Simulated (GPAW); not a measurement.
Consider Li2S (P6_3/mmc).

```cif
data_structure
_symmetry_space_group_name_H-M 'P 1'
_symmetry_Int_Tables_number 1
_cell_length_a 3.9293
_cell_length_b 3.9293
_cell_length_c 7.1071
_cell_angle_alpha 90.000
_cell_angle_beta 90.000
_cell_angle_gamma 120.000
_cell_volume 95.03
loop_
_atom_site_label
_atom_site_type_symbol
_atom_site_fract_x
_atom_site_fract_y
_atom_site_fract_z
_atom_site_occupancy
S1 S 0.66667 0.33333 0.75000 1
S2 S 0.33333 0.66667 0.25000 1
Li3 Li 0.33333 0.66667 0.59213 1
Li4 Li 0.33333 0.66667 0.90787 1
Li5 Li 0.66667 0.33333 0.40787 1
Li6 Li 0.66667 0.33333 0.09212 1
```

Absorber: atom 3, with 1 Li at 2.24 Å, 1 S at 2.43 Å, 3 S at 2.53 Å and 3 Li at 2.62 Å (8-fold, site symmetry 3m). Method: GPAW, LDA, full core hole (charged cell), 18-atom cell with 6.8 Å between holes, 3×3×3 k points, dipole transitions, Gaussian full width 0.9 eV up to 4 eV, rising linearly to 3.5 eV at 25 eV.

Q: Predict the near-edge structure at the Li K edge.

Main maxima up to 24 eV above the zero (height): 1.0 eV (3.11), 3.0 eV (1.74), 7.0 eV (0.97) and 9.4 eV (1.03). A K edge sees empty p states on the absorber. The total-energy difference plus the lowest empty eigenvalue puts the zero at 58.76 eV. One term is added: -3.34 eV, since the hole is spin-paired here and a spin-polarised one costs that much less in the free atom (computed apart). The photon energy is then 55.42 eV. The tabulated edge of the element is 54.7 eV. The functional and the charged cell's background leave an error in such absolute values: in the free atom LDA prices this hole 1.0 eV below PBE (computed apart), and PBE is itself good to a few eV.

The Li K spectrum (energy from the lowest empty level; intensity scaled to a mean of 1 over the first 20 eV; polarised curves are means over the symmetry-equivalent atoms):

| E (eV) | isotropic | ε ⊥ c | ε ∥ c |
| --- | --- | --- | --- |
| -2.0 | 0.00 | 0.00 | 0.00 |
| -1.0 | 0.00 | 0.00 | 0.00 |
| 0.0 | 0.45 | 0.47 | 0.39 |
| 1.0 | 3.11 | 3.44 | 2.47 |
| 2.0 | 1.61 | 1.17 | 2.50 |
| 3.0 | 1.74 | 1.99 | 1.22 |
| 4.0 | 0.99 | 1.07 | 0.85 |
| 5.0 | 0.81 | 0.90 | 0.62 |
| 6.0 | 0.65 | 0.66 | 0.63 |
| 7.0 | 0.97 | 0.97 | 0.97 |
| 8.0 | 0.89 | 0.88 | 0.91 |
| 9.0 | 1.02 | 1.12 | 0.81 |
| 10.0 | 0.99 | 1.00 | 0.96 |
| 11.0 | 0.86 | 0.81 | 0.96 |
| 12.0 | 0.84 | 0.77 | 0.98 |
| 13.0 | 0.76 | 0.72 | 0.84 |
| 14.0 | 0.74 | 0.78 | 0.65 |
| 15.0 | 0.71 | 0.77 | 0.58 |
| 16.0 | 0.66 | 0.70 | 0.57 |
| 17.0 | 0.66 | 0.65 | 0.68 |
| 18.0 | 0.66 | 0.56 | 0.85 |
| 19.0 | 0.60 | 0.45 | 0.91 |
| 20.0 | 0.53 | 0.41 | 0.75 |
| 21.0 | 0.46 | 0.43 | 0.51 |
| 22.0 | 0.41 | 0.44 | 0.36 |
| 23.0 | 0.39 | 0.42 | 0.32 |
| 24.0 | 0.39 | 0.41 | 0.33 |
| 25.0 | 0.38 | 0.40 | 0.34 |
| 26.0 | 0.35 | 0.37 | 0.32 |
| 27.0 | 0.32 | 0.33 | 0.28 |
| 28.0 | 0.29 | 0.30 | 0.26 |
| 29.0 | 0.28 | 0.30 | 0.26 |
| 30.0 | 0.30 | 0.32 | 0.26 |

The mesh is coarse (0.36 Å⁻¹ between points), so small maxima may be mesh ripples. The structure is a computed Materials Project entry and may be a hypothetical form.

Measured cost of the runs behind these results (GPAW, LDA, Li2S, cutoff 500 eV), all on 4 MPI ranks of Intel Xeon Platinum 8488C (Sapphire Rapids), shared host:

| run | atoms | k-mesh | spectrum's k-mesh | empty bands | core hole | wall time |
| --- | --- | --- | --- | --- | --- | --- |
| SCF | 6 | 7×7×4 | – | – | – | 13 s |
| core-level spectrum | 18 | 3×3×2 | 3×3×3 | 172 | FCH | 1.9 min |

[Banner, clock and machine lines of the logs are left out without a mark of their own.]

[Logs are printed without paths, hosts, clocks, repeated set-up lines and the standing remarks that a program may print on its own settings, such as how far it seeks lower states.]

[Hosts, paths, dates, database ids (printed as entryN), source tags and the programs' standing remarks are cut or masked in the printed files.]

[Lists of maxima count a maximum above −3 eV only where it reaches 4 % of the highest in the window and stands out from its surroundings by 2 % of it (1.5 % where it reaches 55 %); shoulders and weaker maxima are passed over, and of the rest the first, up to two pre-edge ones and the few strongest are named.]
